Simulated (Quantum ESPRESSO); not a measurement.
**BAsO4 (I-4): cell and dielectric tensors by ph.x**

Aim: the relaxed cell of BAsO4 (I-4) and its electronic and static dielectric tensors, which screen a charged defect from its periodic copies.

Main program and level: Quantum ESPRESSO 7.5; Quantum ESPRESSO plane-wave DFT, PBEsol, GBRV 1.5 PBEsol potentials.

## (1) The starting structure

It takes space group I-4 (No. 82, tetragonal). Conventional cell: a = 4.492 Å, b = 4.492 Å, c = 6.812 Å, α = 90.00°, β = 90.00°, γ = 90.00°. Nearest to B lie 4 O at 1.47 Å. Nearest to As lie 4 O at 1.69 Å. Nearest to O lie 1 B at 1.47 Å and 1 As at 1.69 Å. Farther neighbours and most contacts between anions are not listed.

## (2) Relaxing cell and atoms

Linear response needs a structure at rest, so cell and atoms are relaxed first, and a last SCF run takes the basis of the final cell.

Input file pw.in:

```
&CONTROL
  calculation = 'vc-relax'
  prefix = 'pwscf'
  outdir = './tmp'
  pseudo_dir = './pseudo'
  tprnfor = .true.
  tstress = .true.
  disk_io = 'low'
  nstep = 70
  forc_conv_thr = 0.00019
  etot_conv_thr = 0.0001
/
&SYSTEM
  ibrav = 0
  nat = 6
  ntyp = 3
  ecutwfc = 40
  ecutrho = 324
  nbnd = 20
  occupations = 'fixed'
/
&ELECTRONS
  conv_thr = 6d-09
  electron_maxstep = 100
  mixing_beta = 0.5
/
&IONS
  ion_dynamics = 'bfgs'
/
&CELL
  press_conv_thr = 0.3
/
ATOMIC_SPECIES
B     10.8100 b_pbesol_v1.4.uspp.F.UPF
As    74.9216 as_pbesol_v1.uspp.F.UPF
O     15.9990 o_pbesol_v1.2.uspp.F.UPF
CELL_PARAMETERS angstrom
  -2.2459351000    2.2459351000    3.4059291000
   2.2459351000   -2.2459351000    3.4059291000
   2.2459351000    2.2459351000   -3.4059291000
ATOMIC_POSITIONS crystal
B      0.2500000000    0.7500000000    0.5000000000
As     0.0000000000    0.0000000000    0.0000000000
O      0.1439209500    0.0266398900    0.4355910500
O      0.2916701000    0.8560790500    0.8827189400
O      0.5910488400    0.7083299000    0.5644089500
O      0.9733601100    0.4089511600    0.1172810600
K_POINTS automatic
8 8 8 0 0 0
```

Launch:

```
> OMP_NUM_THREADS=1 mpirun -n 4 pw.x -nk 4 -in pw.in > pw.out
```

The log of the run:

```text
[shortened: banners, details of potentials and solvers, and blank lines are left out]
     Message from routine setup:
     using ibrav=0 with symmetry is DISCOURAGED, use correct ibrav instead
     K-points division:     npool     =       4
     G-vector sticks info
     bravais-lattice index     =            0
     lattice parameter (alat)  =       8.8007  a.u.
     unit-cell volume          =     463.7529 (a.u.)^3
     number of atoms/cell      =            6
     number of atomic types    =            3
     number of electrons       =        32.00
     number of Kohn-Sham states=           20
     kinetic-energy cutoff     =      40.0000  Ry
     charge density cutoff     =     324.0000  Ry
     scf convergence threshold =      6.0E-09
     mixing beta               =       0.5000
     number of iterations used =            8  plain     mixing
     energy convergence thresh.=      1.0E-04
     force convergence thresh. =      1.9E-04
     press convergence thresh. =      3.0E-01
     Exchange-correlation= SLA  PW   PSX  PSC
                           (   1   4  10   8   0   0   0)
     nstep                     =           70
     crystal axes: (cart. coord. in units of alat)
               a(1) = (  -0.482258   0.482258   0.731337 )
               a(2) = (   0.482258  -0.482258   0.731337 )
               a(3) = (   0.482258   0.482258  -0.731337 )
     PseudoPot. # 1 for B  read from file:
     b_pbesol_v1.4.uspp.F.UPF
     Pseudo is Ultrasoft + core correction, Zval =  3.0
     PseudoPot. # 2 for As read from file:
     as_pbesol_v1.uspp.F.UPF
     Pseudo is Ultrasoft + core correction, Zval =  5.0
[...]
PseudoPot. # 3 for O  read from file:
     o_pbesol_v1.2.uspp.F.UPF
     Pseudo is Ultrasoft + core correction, Zval =  6.0
[...]
atomic species   valence    mass     pseudopotential
     B                 3.00    10.81000     B ( 1.00)
     As                5.00    74.92160     As( 1.00)
     O                 6.00    15.99900     O ( 1.00)
      4 Sym. Ops. (no inversion) found
     site n.     atom                  positions (alat units)
         1        B      tau(   1) = (   0.4822580   0.0000000   0.3656687  )
         2        As     tau(   2) = (   0.0000000   0.0000000   0.0000000  )
[...]
number of k points=    78
                       cart. coord. in units 2pi/alat
        k(    1) = (   0.0000000   0.0000000   0.0000000), wk =   0.0039062
        k(    2) = (   0.1295987   0.1295987   0.0000000), wk =   0.0156250
[...]
Dense  grid:    45729 G-vectors     FFT dimensions: (  54,  54,  54)
     Smooth grid:    15825 G-vectors     FFT dimensions: (  36,  36,  36)
     starting charge      31.9995, renormalised to      32.0000
     Self-consistent Calculation
     iteration #  1     ecut=    40.00 Ry     beta= 0.50
     total energy              =    -174.99756844 Ry
     estimated scf accuracy    <       1.28912730 Ry
     iteration #  2     ecut=    40.00 Ry     beta= 0.50
[...]
[... 70 further cycles ...]
[...]
total energy              =    -175.40576217 Ry
     estimated scf accuracy    <          4.1E-09 Ry
     iteration # 11     ecut=    40.00 Ry     beta= 0.50
     End of self-consistent calculation
          k = 0.0000 0.0000 0.0000 (  2013 PWs)   bands (ev):
   -17.7558 -14.7251 -14.7251 -14.3262  -8.0808  -3.9942  -3.9942  -2.9976
    -0.7132  -0.0041   0.8542   1.7503   1.7503   1.9145   1.9145   2.0262
[...]
k = 0.1287 0.1287 0.0000 (  2002 PWs)   bands (ev):
   -17.6625 -14.8816 -14.7345 -14.3631  -7.9240  -4.1692  -3.8506  -2.8691
    -0.8019   0.1214   0.9156   1.4712   1.7019   1.8016   1.9634   2.0591
[...]
[... the bands of further k-points are left out ...]
     highest occupied, lowest unoccupied level (ev):     2.4725    6.8307
!    total energy              =    -175.40576217 Ry
     estimated scf accuracy    <          4.8E-11 Ry
     The total energy is the sum of the following terms:
     one-electron contribution =     -65.29559673 Ry
     hartree contribution      =      49.73226009 Ry
     xc contribution           =     -63.22718559 Ry
     ewald contribution        =     -96.61523994 Ry
     convergence has been achieved in  11 iterations
     Forces acting on atoms (cartesian axes, Ry/au):
     atom    1 type  1   force =     0.00000000    0.00000000    0.00000000
     atom    2 type  2   force =     0.00000000    0.00000000   -0.00000000
[...]
Total force =     0.000304     Total SCF correction =     0.000014
          total   stress  (Ry/bohr**3)                   (kbar)     P=        0.11
   0.00000053   0.00000000  -0.00000000            0.08        0.00       -0.00
  -0.00000000   0.00000053  -0.00000000           -0.00        0.08       -0.00
[...]
JOB DONE.
```

Elapsed: 3.4 min, on 4 MPI ranks of Arm Neoverse V1, shared host; peak memory 0.49 GiB.

The volume goes from 68.72 to 69.66 Å³, a change of 1.4 %.

## (3) Response to a field and to displacements

After an SCF run on the relaxed cell, ph.x solves the response to a uniform field (electronic tensor, Born charges) and to each displacement at the zone centre; dynmat.x imposes the sum rule and adds the polar modes' share, which gives the static tensor.

Input file pw.in:

```
&CONTROL
  calculation = 'scf'
  prefix = 'pwscf'
  outdir = './tmp'
  pseudo_dir = './pseudo'
  tprnfor = .true.
  disk_io = 'low'
/
&SYSTEM
  ibrav = 0
  nat = 6
  ntyp = 3
  ecutwfc = 40
  ecutrho = 324
  nbnd = 20
  occupations = 'fixed'
/
&ELECTRONS
  conv_thr = 6d-09
  electron_maxstep = 100
  mixing_beta = 0.5
/
ATOMIC_SPECIES
B     10.8100 b_pbesol_v1.4.uspp.F.UPF
As    74.9216 as_pbesol_v1.uspp.F.UPF
O     15.9990 o_pbesol_v1.2.uspp.F.UPF
CELL_PARAMETERS angstrom
  -2.2612779783    2.2612779783    3.4058343256
   2.2612779783   -2.2612779783    3.4058343256
   2.2612779783    2.2612779783   -3.4058343256
ATOMIC_POSITIONS crystal
B      0.2500000000    0.7500000000    0.5000000000
As     0.0000000000    0.0000000000    0.0000000000
O      0.1456005287    0.0293281807    0.4418161432
O      0.2962156145    0.8543994713    0.8837276521
O      0.5875120376    0.7037843855    0.5581838568
O      0.9706718193    0.4124879624    0.1162723479
K_POINTS automatic
8 8 8 0 0 0
```

Input file ph.in:

```
dielectric tensors
&INPUTPH
  prefix = 'pwscf'
  outdir = './tmp'
  tr2_ph = 1d-15
  epsil = .true.
  trans = .true.
  fildyn = 'dyn'
  alpha_mix(1) = 0.5
/
0.0 0.0 0.0
```

Input file dynmat.in:

```
&INPUT
  fildyn = 'dyn'
  asr = 'crystal'
  lperm = .true.
/
```

Launch:

```
> OMP_NUM_THREADS=1 mpirun -n 4 pw.x -nk 4 -in pw.in > pw.out
> OMP_NUM_THREADS=1 mpirun -n 4 ph.x -nk 4 -in ph.in > ph.out
> OMP_NUM_THREADS=1 dynmat.x -in dynmat.in > dynmat.out
```

The log of the run:

```text
[shortened: banners, details of potentials and solvers, and blank lines are left out]
[banner, memory and clock lines left out]
     ./tmp/pwscf.save/
     IMPORTANT: XC functional enforced from input :
     Exchange-correlation= PBESOL
                           (   1   4  10   8   0   0   0)
     Any further DFT definition will be discarded
     Please, verify this is what you really want
     G-vector sticks info
     Number and degeneracy of irreps per q-point
       N         xq(1)         xq(2)         xq(3)   N irreps
Eigenvectors exchange needed    9   14
Eigenvectors exchange needed   11   16
Eigenvectors exchange needed   13   18
Eigenvectors exchange needed   15   18
Eigenvectors exchange needed   17   18
       1   0.000000000   0.000000000   0.000000000      13
        1   1   1   1   1   1   1   1   2   2   2   2   2
     Calculation of q =    0.0000000   0.0000000   0.0000000
     dielectric tensors
     bravais-lattice index     =            0
     lattice parameter (alat)  =       8.8286  a.u.
     unit-cell volume          =     470.0976 (a.u.)^3
     number of atoms/cell      =            6
     number of atomic types    =            3
     kinetic-energy cut-off    =      40.0000  Ry
     charge density cut-off    =     324.0000  Ry
     convergence threshold     =      1.0E-15
     beta                      =       0.5000
     number of iterations used =            4
     Exchange-correlation= PBESOL
                           (   1   4  10   8   0   0   0)
     crystal axes: (cart. coord. in units of alat)
               a(1) = ( -0.4840  0.4840  0.7290 )
               a(2) = (  0.4840 -0.4840  0.7290 )
               a(3) = (  0.4840  0.4840 -0.7290 )
     Atoms inside the unit cell:
     site n.  atom      mass           positions (alat units)
        1  B      10.8100   tau(    1) = (    0.48402   -0.00000    0.36450  )
        2  As     74.9216   tau(    2) = (    0.00000    0.00000    0.00000  )
        3  O      15.9990   tau(    3) = (    0.15757    0.27013   -0.19456  )
        4  O      15.9990   tau(    4) = (    0.69791    0.15757    0.19456  )
        5  O      15.9990   tau(    5) = (    0.32645    0.21389    0.53444  )
        6  O      15.9990   tau(    6) = (   -0.21389    0.32645    0.92357  )
     Computing dynamical matrix for
                    q = (   0.0000000   0.0000000   0.0000000 )
      5 Sym.Ops. (with q -> -q+G )
     G cutoff =  639.6853  (  46313 G-vectors)     FFT grid: ( 54, 54, 54)
     G cutoff =  315.8940  (  16057 G-vectors)  smooth grid: ( 36, 36, 36)
     number of k points=    78
                       cart. coord. in units 2pi/alat
        k(    1) = (   0.0000000   0.0000000   0.0000000), wk =   0.0039062
[... left out ...]
     PseudoPot. # 1 for B  read from file:
     b_pbesol_v1.4.uspp.F.UPF
     Pseudo is Ultrasoft + core correction, Zval =  3.0
     PseudoPot. # 2 for As read from file:
     as_pbesol_v1.uspp.F.UPF
     Pseudo is Ultrasoft + core correction, Zval =  5.0
[...]
PseudoPot. # 3 for O  read from file:
     o_pbesol_v1.2.uspp.F.UPF
     Pseudo is Ultrasoft + core correction, Zval =  6.0
[...]
Mode symmetry, S_4 (-4)    point group:
[... left out ...]
      E*y (        0.32641       -2.02961        0.85505 )
      E*z (       -0.25781        0.79997       -1.64191 )
           atom    4  O     Mean Z*:       -1.59296
      E*x (       -2.02961       -0.32641        0.85505 )
      E*y (       -0.03940       -1.10735        0.15488 )
      E*z (        0.79997        0.25781       -1.64191 )
           atom    5  O     Mean Z*:       -1.59296
      E*x (       -1.10735        0.03940        0.15488 )
      E*y (        0.32641       -2.02961       -0.85505 )
      E*z (        0.25781       -0.79997       -1.64191 )
           atom    6  O     Mean Z*:       -1.59296
      E*x (       -2.02961       -0.32641       -0.85505 )
      E*y (       -0.03940       -1.10735       -0.15488 )
      E*z (       -0.79997       -0.25781       -1.64191 )
     Representation #   1 mode #   1
     Self-consistent Calculation
[... left out ...]
     Self-consistent Calculation
[... left out ...]
     Self-consistent Calculation
[... left out ...]
     Self-consistent Calculation
[... left out ...]
          Dielectric constant in cartesian axis
          (       3.103498141       0.000000687       0.000000000 )
          (      -0.000000687       3.103498141       0.000000000 )
          (      -0.000000000      -0.000000000       3.192899744 )
[... left out ...]
     freq (    1) =      -0.161178 [THz] =      -5.376313 [cm-1]
     freq (    2) =      -0.161178 [THz] =      -5.376313 [cm-1]
     freq (    3) =      -0.053876 [THz] =      -1.797095 [cm-1]
     freq (    4) =       6.192099 [THz] =     206.546200 [cm-1]
     freq (    5) =       6.192099 [THz] =     206.546200 [cm-1]
     freq (    6) =      10.318095 [THz] =     344.174608 [cm-1]
     freq (    7) =      10.940552 [THz] =     364.937533 [cm-1]
     freq (    8) =      13.740592 [THz] =     458.336811 [cm-1]
     freq (    9) =      13.740592 [THz] =     458.336811 [cm-1]
     freq (   10) =      14.686830 [THz] =     489.899922 [cm-1]
     freq (   11) =      16.816997 [THz] =     560.954639 [cm-1]
     freq (   12) =      23.284169 [THz] =     776.676270 [cm-1]
     freq (   13) =      24.443485 [THz] =     815.346910 [cm-1]
     freq (   14) =      24.443485 [THz] =     815.346910 [cm-1]
     freq (   15) =      26.604025 [THz] =     887.414743 [cm-1]
     freq (   16) =      27.260690 [THz] =     909.318750 [cm-1]
     freq (   17) =      27.260690 [THz] =     909.318750 [cm-1]
     freq (   18) =      27.967626 [THz] =     932.899578 [cm-1]
[... left out ...]
     freq (   1-   1) =         -5.4  [cm-1]   --> E    W_4        I+R
     freq (   2-   2) =         -5.4  [cm-1]   --> E*   W_2        I+R
     freq (   3-   3) =         -1.8  [cm-1]   --> B    W_3        I+R
     freq (   4-   4) =        206.5  [cm-1]   --> E    W_4        I+R
     freq (   5-   5) =        206.5  [cm-1]   --> E*   W_2        I+R
     freq (   6-   6) =        344.2  [cm-1]   --> B    W_3        I+R
     freq (   7-   7) =        364.9  [cm-1]   --> A    W_1        R
     freq (   8-   8) =        458.3  [cm-1]   --> E    W_4        I+R
     freq (   9-   9) =        458.3  [cm-1]   --> E*   W_2        I+R
     freq (  10-  10) =        489.9  [cm-1]   --> A    W_1        R
     freq (  11-  11) =        561.0  [cm-1]   --> B    W_3        I+R
     freq (  12-  12) =        776.7  [cm-1]   --> B    W_3        I+R
     freq (  13-  13) =        815.3  [cm-1]   --> E    W_4        I+R
     freq (  14-  14) =        815.3  [cm-1]   --> E*   W_2        I+R
     freq (  15-  15) =        887.4  [cm-1]   --> B    W_3        I+R
     freq (  16-  16) =        909.3  [cm-1]   --> E    W_4        I+R
     freq (  17-  17) =        909.3  [cm-1]   --> E*   W_2        I+R
     freq (  18-  18) =        932.9  [cm-1]   --> A    W_1        R
```

It took 21 min on 4 MPI ranks; peak memory 0.64 GiB.

dynmat.x ends with

```
# mode   [cm-1]    [THz]      IR
    1     -0.00   -0.0000    0.0000
    2      0.00    0.0000    0.0000
    3      0.00    0.0000    0.0000
    4    206.47    6.1899    0.5214
    5    206.47    6.1899    0.5214
    6    343.95   10.3114    8.0190
    7    364.94   10.9406    0.0000
    8    458.17   13.7356    4.7338
    9    458.17   13.7356    4.7338
   10    489.90   14.6868    0.0000
   11    560.95   16.8170    0.0381
   12    776.62   23.2826    0.1794
   13    815.32   24.4427    3.8094
   14    815.32   24.4427    3.8094
   15    887.42   26.6043   31.8323
   16    909.31   27.2605   30.6058
   17    909.31   27.2605   30.6058
   18    932.90   27.9676    0.0000

Electronic dielectric permittivity tensor (relative, adimensional)
         3.103498   -0.000001   -0.000000
         0.000001    3.103498   -0.000000
         0.000000    0.000000    3.192900

 ... with zone-center polar mode contributions
         5.477097   -0.000001   -0.000000
         0.000001    5.477097   -0.000000
        -0.000000   -0.000000    6.518602
```

Electronic dielectric tensor:

```
3.10 0.00 0.00
0.00 3.10 0.00
0.00 0.00 3.19
```

Static dielectric tensor:

```
5.48 0.00 0.00
0.00 5.48 0.00
0.00 0.00 6.52
```

Optical modes at the zone centre without the long-range field (cm⁻¹): 206, 206, 344, 365, 458, 458, 490, 561, 777, 815, 815, 887, 909, 909, 933.

## (4) What came out

```yaml
electronic_dielectric_constant_mean: 3.13
static_dielectric_constant_mean: 5.82
lowest_optical_mode: 206 cm⁻¹
highest_optical_mode_without_the_long_range_field: 933 cm⁻¹
```

**Reading.** The electrons alone screen by 3.13 on average and the ions raise this to 5.82, so the ions give 46 % of the static constant. The static tensor is anisotropic, from 5.48 to 6.52. All optical modes are real, so the cell is stable against zone-centre distortions; other wavevectors weren't tested. A semilocal functional tends to give too large an electronic constant, the mesh wasn't converged for it, and all is harmonic and at 0 K.

[Logs are printed without paths, hosts, clocks, repeated set-up lines and the standing remarks that a program may print on its own settings, such as how far it seeks lower states.]

[Hosts, paths, dates, database ids (printed as entryN), source tags and the programs' standing remarks are cut or masked in the printed files.]
